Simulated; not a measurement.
# Au_Al (0) in a 72-atom cell of AlN (P6_3mc)

Aim: the structure, spin and electronic states of Au_Al in AlN (P6_3mc) with charge 0. The model is a cell of 72 host atoms with 1 Al taken out and 1 Au put in.

Main program and level: unnamed code; plane-wave PAW DFT, r2SCAN; relaxation and single points of a defect supercell.

## (1) The structure

The cell holds 72 atoms: 35 Al, 36 N and 1 Au. Its edges and angles: a = 9.320 Å, b = 9.320 Å, c = 9.956 Å, α = 90.0°, β = 90.0°, γ = 120.0°. It derives from AlN (space group P6_3mc). Nearest the centre at fractional (0.444, 0.556, 0.500): Au34 at 0.00 Å, N11 at 1.89 Å, N43 at 1.89 Å, N35 at 1.89 Å, N40 at 1.90 Å, Al9 at 3.07 Å, Al13 at 3.07 Å, Al41 at 3.07 Å.

Structure file:

```xyz
72
Lattice="9.3196 0.0000 0.0000 -4.6598 8.0710 0.0000 0.0000 0.0000 9.9565" Properties=species:S:1:pos:R:3 pbc="T T T"
Al    1.5533    0.8968    2.4852
Al    0.0000    1.7936    4.9743
N     1.5533    0.8968    4.3848
N     0.0000    1.7936    1.8957
Al    1.5533    0.8968    7.4634
Al    0.0000    1.7936    9.9525
N     1.5533    0.8968    9.3631
N     0.0000    1.7936    6.8739
Al    0.0000    3.5871    2.4852
Al   -1.5533    4.4839    4.9743
N     0.0000    3.5871    4.3848
N    -1.5533    4.4839    1.8957
Al    0.0000    3.5871    7.4634
Al   -1.5533    4.4839    9.9525
N     0.0000    3.5871    9.3631
N    -1.5533    4.4839    6.8739
Al   -1.5533    6.2774    2.4852
Al   -3.1065    7.1742    4.9743
N    -1.5533    6.2774    4.3848
N    -3.1065    7.1742    1.8957
Al   -1.5533    6.2774    7.4634
Al   -3.1065    7.1742    9.9525
N    -1.5533    6.2774    9.3631
N    -3.1065    7.1742    6.8739
Al    4.6598    0.8968    2.4852
Al    3.1065    1.7936    4.9743
N     4.6598    0.8968    4.3848
N     3.1065    1.7936    1.8957
Al    4.6598    0.8968    7.4634
Al    3.1065    1.7936    9.9525
N     4.6598    0.8968    9.3631
N     3.1065    1.7936    6.8739
Al    3.1065    3.5871    2.4852
Au    1.5533    4.4839    4.9743
N     3.1065    3.5871    4.3848
N     1.5533    4.4839    1.8957
Al    3.1065    3.5871    7.4634
Al    1.5533    4.4839    9.9525
N     3.1065    3.5871    9.3631
N     1.5533    4.4839    6.8739
Al    1.5533    6.2774    2.4852
Al    0.0000    7.1742    4.9743
N     1.5533    6.2774    4.3848
N     0.0000    7.1742    1.8957
Al    1.5533    6.2774    7.4634
Al    0.0000    7.1742    9.9525
N     1.5533    6.2774    9.3631
N     0.0000    7.1742    6.8739
Al    7.7663    0.8968    2.4852
Al    6.2130    1.7936    4.9743
N     7.7663    0.8968    4.3848
N     6.2130    1.7936    1.8957
Al    7.7663    0.8968    7.4634
Al    6.2130    1.7936    9.9525
N     7.7663    0.8968    9.3631
N     6.2130    1.7936    6.8739
Al    6.2130    3.5871    2.4852
Al    4.6598    4.4839    4.9743
N     6.2130    3.5871    4.3848
N     4.6598    4.4839    1.8957
Al    6.2130    3.5871    7.4634
Al    4.6598    4.4839    9.9525
N     6.2130    3.5871    9.3631
N     4.6598    4.4839    6.8739
Al    4.6598    6.2774    2.4852
Al    3.1065    7.1742    4.9743
N     4.6598    6.2774    4.3848
N     3.1065    7.1742    1.8957
Al    4.6598    6.2774    7.4634
Al    3.1065    7.1742    9.9525
N     4.6598    6.2774    9.3631
N     3.1065    7.1742    6.8739
```

Screening for the image-charge correction: ε∞ = (4.49, 4.49, 4.72), ε0 = (8.15, 8.15, 9.65), computed on the host (DFPT, PBEsol, on the r2SCAN cell), and a cell off the functional's own equilibrium shifts the ionic part.

The cell's shortest repeat is 9.3 Å.

## (2) Geometry, r2SCAN

Random displacements of about 0.05 Å break the site symmetry at the start, so that the relaxation can reach a distorted minimum if there is one. Forces are taken at one point at (¼, ¼, ¼).

q0.relax/input.yaml

```yaml
crystal:
  lattice:
    - [9.31956554, 9.0e-08, 0.0]
    - [-4.65978284, 8.07098046, 0.0]
    - [0.0, 0.0, 9.95647772]
  atoms:
    - { symbol: Al, position: [0.22222222, 0.11111111, 0.24960167] }
    - { symbol: Al, position: [0.11111111, 0.22222222, 0.49960167] }
    - { symbol: "N", position: [0.22222222, 0.11111111, 0.44039833] }
    - { symbol: "N", position: [0.11111111, 0.22222222, 0.19039833] }
    - { symbol: Al, position: [0.22222222, 0.11111111, 0.74960167] }
    - { symbol: Al, position: [0.11111111, 0.22222222, 0.99960167] }
    - { symbol: "N", position: [0.22222222, 0.11111111, 0.94039833] }
    - { symbol: "N", position: [0.11111111, 0.22222222, 0.69039833] }
    - { symbol: Al, position: [0.22222222, 0.44444444, 0.24960167] }
    - { symbol: Al, position: [0.11111111, 0.55555556, 0.49960167] }
    - { symbol: "N", position: [0.22222222, 0.44444444, 0.44039833] }
    - { symbol: "N", position: [0.11111111, 0.55555556, 0.19039833] }
    - { symbol: Al, position: [0.22222222, 0.44444444, 0.74960167] }
    - { symbol: Al, position: [0.11111111, 0.55555556, 0.99960167] }
    - { symbol: "N", position: [0.22222222, 0.44444444, 0.94039833] }
    - { symbol: "N", position: [0.11111111, 0.55555556, 0.69039833] }
    - { symbol: Al, position: [0.22222222, 0.77777778, 0.24960167] }
    - { symbol: Al, position: [0.11111111, 0.88888889, 0.49960167] }
    - { symbol: "N", position: [0.22222222, 0.77777778, 0.44039833] }
    - { symbol: "N", position: [0.11111111, 0.88888889, 0.19039833] }
    - { symbol: Al, position: [0.22222222, 0.77777778, 0.74960167] }
    - { symbol: Al, position: [0.11111111, 0.88888889, 0.99960167] }
    - { symbol: "N", position: [0.22222222, 0.77777778, 0.94039833] }
    - { symbol: "N", position: [0.11111111, 0.88888889, 0.69039833] }
    - { symbol: Al, position: [0.55555556, 0.11111111, 0.24960167] }
    - { symbol: Al, position: [0.44444444, 0.22222222, 0.49960167] }
    - { symbol: "N", position: [0.55555556, 0.11111111, 0.44039833] }
    - { symbol: "N", position: [0.44444444, 0.22222222, 0.19039833] }
    - { symbol: Al, position: [0.55555556, 0.11111111, 0.74960167] }
    - { symbol: Al, position: [0.44444444, 0.22222222, 0.99960167] }
    - { symbol: "N", position: [0.55555556, 0.11111111, 0.94039833] }
    - { symbol: "N", position: [0.44444444, 0.22222222, 0.69039833] }
    - { symbol: Al, position: [0.55555556, 0.44444444, 0.24960167] }
    - { symbol: Au, position: [0.44444444, 0.55555556, 0.49960167] }
    - { symbol: "N", position: [0.55555556, 0.44444444, 0.44039833] }
    - { symbol: "N", position: [0.44444444, 0.55555556, 0.19039833] }
    - { symbol: Al, position: [0.55555556, 0.44444444, 0.74960167] }
    - { symbol: Al, position: [0.44444444, 0.55555556, 0.99960167] }
    - { symbol: "N", position: [0.55555556, 0.44444444, 0.94039833] }
    - { symbol: "N", position: [0.44444444, 0.55555556, 0.69039833] }
    - { symbol: Al, position: [0.55555556, 0.77777778, 0.24960167] }
    - { symbol: Al, position: [0.44444444, 0.88888889, 0.49960167] }
    - { symbol: "N", position: [0.55555556, 0.77777778, 0.44039833] }
    - { symbol: "N", position: [0.44444444, 0.88888889, 0.19039833] }
    - { symbol: Al, position: [0.55555556, 0.77777778, 0.74960167] }
    - { symbol: Al, position: [0.44444444, 0.88888889, 0.99960167] }
    - { symbol: "N", position: [0.55555556, 0.77777778, 0.94039833] }
    - { symbol: "N", position: [0.44444444, 0.88888889, 0.69039833] }
    - { symbol: Al, position: [0.88888889, 0.11111111, 0.24960167] }
    - { symbol: Al, position: [0.77777778, 0.22222222, 0.49960167] }
    - { symbol: "N", position: [0.88888889, 0.11111111, 0.44039833] }
    - { symbol: "N", position: [0.77777778, 0.22222222, 0.19039833] }
    - { symbol: Al, position: [0.88888889, 0.11111111, 0.74960167] }
    - { symbol: Al, position: [0.77777778, 0.22222222, 0.99960167] }
    - { symbol: "N", position: [0.88888889, 0.11111111, 0.94039833] }
    - { symbol: "N", position: [0.77777778, 0.22222222, 0.69039833] }
    - { symbol: Al, position: [0.88888889, 0.44444444, 0.24960167] }
    - { symbol: Al, position: [0.77777778, 0.55555556, 0.49960167] }
    - { symbol: "N", position: [0.88888889, 0.44444444, 0.44039833] }
    - { symbol: "N", position: [0.77777778, 0.55555556, 0.19039833] }
    - { symbol: Al, position: [0.88888889, 0.44444444, 0.74960167] }
    - { symbol: Al, position: [0.77777778, 0.55555556, 0.99960167] }
    - { symbol: "N", position: [0.88888889, 0.44444444, 0.94039833] }
    - { symbol: "N", position: [0.77777778, 0.55555556, 0.69039833] }
    - { symbol: Al, position: [0.88888889, 0.77777778, 0.24960167] }
    - { symbol: Al, position: [0.77777778, 0.88888889, 0.49960167] }
    - { symbol: "N", position: [0.88888889, 0.77777778, 0.44039833] }
    - { symbol: "N", position: [0.77777778, 0.88888889, 0.19039833] }
    - { symbol: Al, position: [0.88888889, 0.77777778, 0.74960167] }
    - { symbol: Al, position: [0.77777778, 0.88888889, 0.99960167] }
    - { symbol: "N", position: [0.88888889, 0.77777778, 0.94039833] }
    - { symbol: "N", position: [0.77777778, 0.88888889, 0.69039833] }
  host:
    repeats: [3, 3, 2]
    atoms:
      - { symbol: Al, position: [0.66666667, 0.33333333, 0.49920333] }
      - { symbol: Al, position: [0.33333333, 0.66666667, 0.99920333] }
      - { symbol: "N", position: [0.66666667, 0.33333333, 0.88079667] }
      - { symbol: "N", position: [0.33333333, 0.66666667, 0.38079667] }
basis:
  ecutwfc: 500
  xc_grid: 2
hamiltonian:
  xc: r2scan
  pseudopotentials: { kind: paw, paw: { folder: soft_1 } }
kpoints:
  mp_grid: { grid: [1, 1, 1], shift: [0.25, 0.25, 0.25] }
scf:
  occupations: { method: fixed }
  max_iter: 60
output:
  forces: true
  charged_corrections:
    epsilon: [4.49, 4.49, 4.72]
    static_epsilon: [8.15, 8.15, 9.65]
    defect_position: [0.444444, 0.555556, 0.499602]
relax:
  f_tol: 0.02
  max_steps: 80
  random_displacement: { amplitude: 0.05, seed: 358 }
checkpoint:
  write: "../q0.relax.run"
  compress: false
  write_wavefunctions: true
  write_every: 100000
```

Command:

```
$ dft run input.yaml --threads 4 --pin off --max-ram 15073MiB --backend cpu --events-out ev --progress --plain --runs-dir out
```

Numbers of over 12 decimals in the logs are rounded to 6 here.

What it wrote:

```text
[... repeated set-up lines and file paths are left out, and long positions are rounded to six places ...]
Engine: dft, aarch64-unknown-linux-gnu
Pseudopotentials: kind: paw
Pseudopotential: Al, paw, valence charge 3, recommended cutoff 500 eV (meta_gga), soft_1/Al.paw
Pseudopotential: N, paw, valence charge 5, recommended cutoff 500 eV (meta_gga), soft_1/N.paw
Pseudopotential: Au, paw, valence charge 19, recommended cutoff 500 eV (meta_gga), soft_1/Au.paw
Functional definition: r2SCAN
  parameter k0 = 0.174
  parameter k1 = 0.065
  parameter a1 = 4.9479
  exchange = r2scan_x(k0 = k0, k1 = k1, a1 = a1)
  correlation = r2scan_c
Crystal: 72 atoms, lattice volume = 748.907 Å³
Basis set: ecut = 500 eV, 18913 PW (Γ), exchange–correlation on 144×144×150 points (8 copies of the dense FFT grid, shifted against one another)
Bands: 224, of which v1, the nominal top of the filled ones, is band 152 counted from 1 (151 counted from 0)
Symmetry: 1 space group operations
k-points: 1
Non-local potential: Al, projectors of the file, l = 0: 2, l = 1: 2, l = 2: 1
Non-local potential: N, projectors of the file, l = 0: 2, l = 1: 2, l = 2: 1
Non-local potential: Au, projectors of the file, l = 0: 3, l = 1: 2, l = 2: 2, l = 3: 1
PAW form: soft (Blöchl's): semilocal exchange-correlation on the pseudo side does not see the compensation charge
PAW frozen core: Al, regenerated for the run's functional (the file was generated under x = pbe(κ = 0.804, μ = 0.219515), c = pbe(β = 0.066725))
PAW frozen core: N, regenerated for the run's functional (the file was generated under x = pbe(κ = 0.804, μ = 0.219515), c = pbe(β = 0.066725))
PAW frozen core: Au, regenerated for the run's functional (the file was generated under x = pbe(κ = 0.804, μ = 0.219515), c = pbe(β = 0.066725))
PAW one-centre angular grid: Al, 302 points (default); XC on 160 Gauss nodes
PAW one-centre angular grid: N, 302 points (default); XC on 160 Gauss nodes
PAW one-centre angular grid: Au, 590 points (default); XC on 160 Gauss nodes
Initial density: superposition of atomic densities (chi_scale 0.1, normalization cell, long waves kept (reshape's long-wave potential 0.10 eV rms))
Initial wavefunctions: pseudopotential atomic-orbital guess
Functional: x = r2scan, c = r2scan; τ floored in thin density (d = 2e-4 eV/Å³)
SCF iter   1: F=—  HF=-46078.454502 eV  |F-HF|=—  |Δ(HF+E_count)|=         —  Δρ=1.41e-1  dr2=1.92e2  dr2_τ=2.05e1  ethr=3.10e-3  ⟨swp⟩=6.0  Hψ=840  notcnv=0  defer=70
preconditioner: auto → Resta (q_TF=auto, 2.348 Å⁻¹)  ε∞=3.4  [insulator: Δε(μ)=0.194 eV  Ē_g=15.029 eV  n_scr=162 (ndim 8)  ℏωp=23.3 eV  f_vac=0.000  ε∞_Penn≈3.4]
SCF iter   2: F=—  HF=-46033.651605 eV  |F-HF|=—  |Δ(HF+E_count)|=    4.48e1  Δρ=5.22e-2  dr2=1.46e1  dr2_τ=5.32e0  ethr=3.10e-3  ⟨swp⟩=4.0  Hψ=505  notcnv=0  defer=69
SCF iter   3: F=—  HF=-46036.839151 eV  |F-HF|=—  |Δ(HF+E_count)|=    3.19e0  Δρ=3.19e-2  dr2=5.65e0  dr2_τ=5.49e-1  ethr=3.10e-3  ⟨swp⟩=3.0  Hψ=389  notcnv=0  defer=68
SCF iter   4: F=—  HF=-46037.371063 eV  |F-HF|=—  |Δ(HF+E_count)|=   5.32e-1  Δρ=2.62e-2  dr2=4.84e0  dr2_τ=5.74e-1  ethr=1.86e-3  ⟨swp⟩=3.0  Hψ=385  notcnv=0  defer=69
SCF iter   5: F=—  HF=-46036.950572 eV  |F-HF|=—  |Δ(HF+E_count)|=   4.20e-1  Δρ=1.08e-2  dr2=7.12e-1  dr2_τ=6.81e-2  ethr=1.59e-3  ⟨swp⟩=3.0  Hψ=273  notcnv=0  defer=69
SCF iter   6: F=—  HF=-46036.885192 eV  |F-HF|=—  |Δ(HF+E_count)|=   6.54e-2  Δρ=6.03e-3  dr2=1.13e-1  dr2_τ=9.23e-3  ethr=2.34e-4  ⟨swp⟩=3.0  Hψ=161  notcnv=0  defer=70
SCF iter   7: F=—  HF=-46036.884786 eV  |F-HF|=—  |Δ(HF+E_count)|=   4.06e-4  Δρ=4.84e-3  dr2=1.10e-1  dr2_τ=9.30e-3  ethr=3.70e-5  ⟨swp⟩=2.0  Hψ=385  notcnv=0  defer=70
SCF iter   8: F=—  HF=-46036.896539 eV  |F-HF|=—  |Δ(HF+E_count)|=   1.18e-2  Δρ=1.08e-2  dr2=5.33e-1  dr2_τ=4.69e-2  ethr=3.63e-5  ⟨swp⟩=3.0  Hψ=311  notcnv=0  defer=70  recentre
SCF iter   9: F=—  HF=-46036.879326 eV  |F-HF|=—  |Δ(HF+E_count)|=   1.72e-2  Δρ=3.36e-3  dr2=4.71e-2  dr2_τ=3.42e-3  ethr=3.63e-5  ⟨swp⟩=3.0  Hψ=271  notcnv=0  defer=70
SCF iter  10: F=—  HF=-46036.877145 eV  |F-HF|=—  |Δ(HF+E_count)|=   2.18e-3  Δρ=1.37e-3  dr2=7.88e-3  dr2_τ=5.48e-4  ethr=1.55e-5  ⟨swp⟩=2.0  Hψ=157  notcnv=0  defer=70
SCF iter  11: F=—  HF=-46036.876298 eV  |F-HF|=—  |Δ(HF+E_count)|=   8.47e-4  Δρ=3.64e-4  dr2=4.58e-4  dr2_τ=2.81e-5  ethr=2.59e-6  ⟨swp⟩=2.0  Hψ=225  notcnv=0  defer=69
SCF iter  12: F=—  HF=-46036.876329 eV  |F-HF|=—  |Δ(HF+E_count)|=   3.08e-5  Δρ=2.57e-4  dr2=2.70e-4  dr2_τ=2.52e-5  ethr=1.51e-7  ⟨swp⟩=2.0  Hψ=308  notcnv=0  defer=69
SCF iter  13: F=—  HF=-46036.876337 eV  |F-HF|=—  |Δ(HF+E_count)|=   7.96e-6  Δρ=3.46e-4  dr2=5.70e-4  dr2_τ=3.91e-5  ethr=8.88e-8  ⟨swp⟩=2.0  Hψ=160  notcnv=0  defer=69
SCF iter  14: F=—  HF=-46036.876323 eV  |F-HF|=—  |Δ(HF+E_count)|=   1.35e-5  Δρ=1.38e-4  dr2=7.00e-5  dr2_τ=7.20e-6  ethr=8.88e-8  ⟨swp⟩=1.0  Hψ=156  notcnv=0  defer=69
SCF iter  15: F=—  HF=-46036.876320 eV  |F-HF|=—  |Δ(HF+E_count)|=   3.21e-6  Δρ=6.81e-5  dr2=2.32e-5  dr2_τ=1.93e-6  ethr=2.30e-8  ⟨swp⟩=2.0  Hψ=267  notcnv=0  defer=69
SCF iter  16: F=-46036.876314 eV  HF=-46036.876319 eV  |F-HF|=4.72e-6  |Δ(HF+E_count)|=   7.74e-7  Δρ=4.85e-5  dr2=8.70e-6  dr2_τ=4.84e-7  ethr=3.29e-9  ⟨swp⟩=4.0  Hψ=533  notcnv=0
[...]
relax step   3: F+E_penalty+E_count = -46042.01886309 eV  Δ(F+E_penalty+E_count) = -1.051e0 eV  max|allowed force component| = 3.494e-1 eV/Å  Δτ_max = 0.1361 Å  (8 SCF iters, dr2 threshold 1.00e-4 eV, accepted)
relax step   4: F+E_penalty+E_count = -46041.92955329 eV  Δ(F+E_penalty+E_count) = +8.931e-2 eV  max|allowed force component| = 9.981e-1 eV/Å  Δτ_max = 0.1394 Å  (8 SCF iters, dr2 threshold 7.63e-6 eV, rejected (line search))
relax step   5: F+E_penalty+E_count = -46042.06236190 eV  Δ(F+E_penalty+E_count) = -4.350e-2 eV  max|allowed force component| = 1.083e-1 eV/Å  Δτ_max = 0.0438 Å  (11 SCF iters, accepted)
relax step   6: F+E_penalty+E_count = -46042.06907270 eV  Δ(F+E_penalty+E_count) = -6.711e-3 eV  max|allowed force component| = 1.165e-1 eV/Å  Δτ_max = 0.0203 Å  (9 SCF iters, dr2 threshold 7.33e-7 eV, accepted)
relax step   7: F+E_penalty+E_count = -46042.07839382 eV  Δ(F+E_penalty+E_count) = -9.321e-3 eV  max|allowed force component| = 1.413e-1 eV/Å  Δτ_max = 0.0654 Å  (8 SCF iters, dr2 threshold 1.30e-6 eV, accepted)
relax step   8: F+E_penalty+E_count = -46042.07005152 eV  Δ(F+E_penalty+E_count) = +8.342e-3 eV  max|allowed force component| = 2.994e-1 eV/Å  Δτ_max = 0.0287 Å  (10 SCF iters, dr2 threshold 2.00e-5 eV, rejected (line search))
relax step   9: F+E_penalty+E_count = -46042.08513888 eV  Δ(F+E_penalty+E_count) = -6.745e-3 eV  max|allowed force component| = 3.784e-2 eV/Å  Δτ_max = 0.0139 Å  (10 SCF iters, accepted)
relax step  10: F+E_penalty+E_count = -46042.08610395 eV  Δ(F+E_penalty+E_count) = -9.651e-4 eV  max|allowed force component| = 3.067e-2 eV/Å  Δτ_max = 0.0086 Å  (9 SCF iters, accepted)
[...]
relax step  11: F+E_penalty+E_count = -46042.08670241 eV  Δ(F+E_penalty+E_count) = -5.985e-4 eV  max|allowed force component| = 1.815e-2 eV/Å  Δτ_max = 0.0113 Å  (10 SCF iters, accepted)
NSCF: frozen V_eff on 1 k-points
the band table was solved once a step of the walk had ended and its energy, with any forces and stress, was formed, with the checks that follow a solve (1216 applications of the Hamiltonian). They found nothing against the state; [...]
iter 1 solved again at ethr=9.53e-12 eV; its pass at ethr=3.10e-3 eV (dr2=2.90e-8 eV) is discarded
SCF iter   1: F=—  HF=-46042.086702 eV  |F-HF|=—  |Δ(HF+E_count)|=         —  Δρ=2.25e-6  dr2=2.93e-8  dr2_τ=2.18e-9  ethr=9.53e-12  ⟨swp⟩=1.0  Hψ=623  notcnv=0
SCF iter   2: F=-46042.086702 eV  HF=-46042.086702 eV  |F-HF|=5.98e-8  |Δ(HF+E_count)|=   3.98e-9  Δρ=3.09e-6  dr2=7.40e-8  dr2_τ=7.03e-9  ethr=9.53e-12  ⟨swp⟩=3.0  Hψ=502  notcnv=0
SCF 12 converged in 2 iterations: F = -46042.086702 eV  dr2 = 7.40e-8
NSCF: frozen V_eff on 1 k-points
the band table was solved once a step of the walk had ended and its energy, with any forces and stress, was formed, with the checks that follow a solve (809 applications of the Hamiltonian). They found nothing against the state; [...]
SCF converged after 2 iterations
Free energy (F): -46042.086702 eV
Harris-Foulkes:  -46042.086702 eV  (|F-HF|=5.98e-8)
Internal energy: -46042.086702 eV  (E = F + TS)
E sigma→0 (E₀):  -46042.086702 eV
Fermi energy:    8.323176 eV
--- Per-component energies (eV) ---
  E_band       = 29.327231
  E_kinetic    = 6236.726438
  E_local      = -11277.028586  (includes V_loc(G=0)·N_el)
  E_nonlocal   = 1664.476102
  E_hartree    = 4478.151651
  E_xc         = -3637.397853
  E_vxc        = -4503.562842  (∫ρ·V_xc dr)
  E_paw        = -31059.868725  (= ΣΔE_a)
  E_vpaw       = -1292.718896  (= ΣTr[D̂ρ^β])
  E_aug_tail   = 0.000327  (compensation charges beyond the density's cutoff)
  E_vtau       = 245.131244  (kinetic-family band-sum trace: ∫τ·v_τ [+ j·A + Jᵃ·Aᵃ] dr)
  E_ewald      = -12443.801492
  E_core_change = -3.344564  (= ΣΔE_core)
  E_smearing   = -0.000000  (= −TS)
  E_closure    = 0.000000  (closes the sum)
  Σ components = -46042.086702   (vs F -46042.086702, Δ=0.00e0)
--- Forces (eV/Å), atoms counted from 1 ---
  atom   1  Al    -0.00259422     0.00118667    -0.00040179
  atom   2  Al     0.00133953     0.00341599     0.00057721
  [... 6 atoms left out ...]
  atom   9  Al     0.00147479    -0.00158308     0.00392357
  [... 1 atom left out ...]
  atom  11  N      0.01059124    -0.01812760     0.00969935
  [... 1 atom left out ...]
  atom  13  Al     0.00107454    -0.00398258    -0.00698438
  [... 20 atoms left out ...]
  atom  34  Au    -0.00721041     0.00332169    -0.00621766
  atom  35  N     -0.01157382    -0.00986061     0.00361220
  [... 1 atom left out ...]
  atom  37  Al    -0.00140712     0.00352370    -0.00422416
  [... 2 atoms left out ...]
  atom  40  N      0.00142038    -0.00720675     0.00646100
  atom  41  Al     0.00202232     0.00045621    -0.00393695
  [... 1 atom left out ...]
  atom  43  N      0.00618528     0.01240174    -0.00149897
  [... 1 atom left out ...]
  atom  45  Al     0.00541700    -0.00027317     0.00202874
  [... 27 atoms left out ...]
  max |Σ_I F_I| component: 3.04e-2 eV/Å
--- Band table (eV) ---
  k-point 0: bands = ["-99.4560", "-50.6693", "-50.0283", "-49.9630", [... 216 left out ...] "18.1150", "18.1546", "18.2416", "18.3984"]
--- Relaxed structure (11 steps of the walk, 9 accepted, 0 SCFs on fresh bases) ---
  F+E_penalty+E_count = -46042.08670241 eV   max|allowed force component| = 1.815e-2 eV/Å
  atoms:
    - { symbol: Al, position: [0.222527, 0.112119, 0.249919] }
    - { symbol: Al, position: [0.108337, 0.219444, 0.500924] }
    [... 6 atoms left out ...]
    - { symbol: Al, position: [0.215122, 0.441827, 0.249624] }
    [... 1 atom left out ...]
    - { symbol: N, position: [0.185396, 0.427002, 0.434934] }
    [... 1 atom left out ...]
    - { symbol: Al, position: [0.218039, 0.443048, 0.750249] }
    [... 20 atoms left out ...]
    - { symbol: Au, position: [0.444519, 0.556340, 0.491349] }
    - { symbol: N, position: [0.573664, 0.427743, 0.436137] }
    [... 1 atom left out ...]
    - { symbol: Al, position: [0.558758, 0.442781, 0.750705] }
    [... 2 atoms left out ...]
    - { symbol: N, position: [0.445743, 0.556199, 0.699161] }
    - { symbol: Al, position: [0.559535, 0.786174, 0.249841] }
    [... 1 atom left out ...]
    - { symbol: N, position: [0.574249, 0.815559, 0.435324] }
    [... 1 atom left out ...]
    - { symbol: Al, position: [0.558636, 0.783711, 0.750172] }
    [... 27 atoms left out ...]
```

Elapsed: 2.5 min, on 4 threads of Arm Neoverse V2, shared host; peak memory 1.7 GiB; 9.7 min of CPU time.

[end of part 1 of 2]

[Logs are printed without paths, hosts, clocks, repeated set-up lines and the standing remarks that a program may print on its own settings, such as how far it seeks lower states.]

[Hosts, paths, dates, database ids (printed as entryN), source tags and the programs' standing remarks are cut or masked in the printed files.]

[A defect's name tells the site on which it was built; relaxed atoms can leave that site.]

[For some hosts the program warned that the k-mesh of the response run may be too coarse for force constants and the static dielectric constant; such warnings are not shown here.]
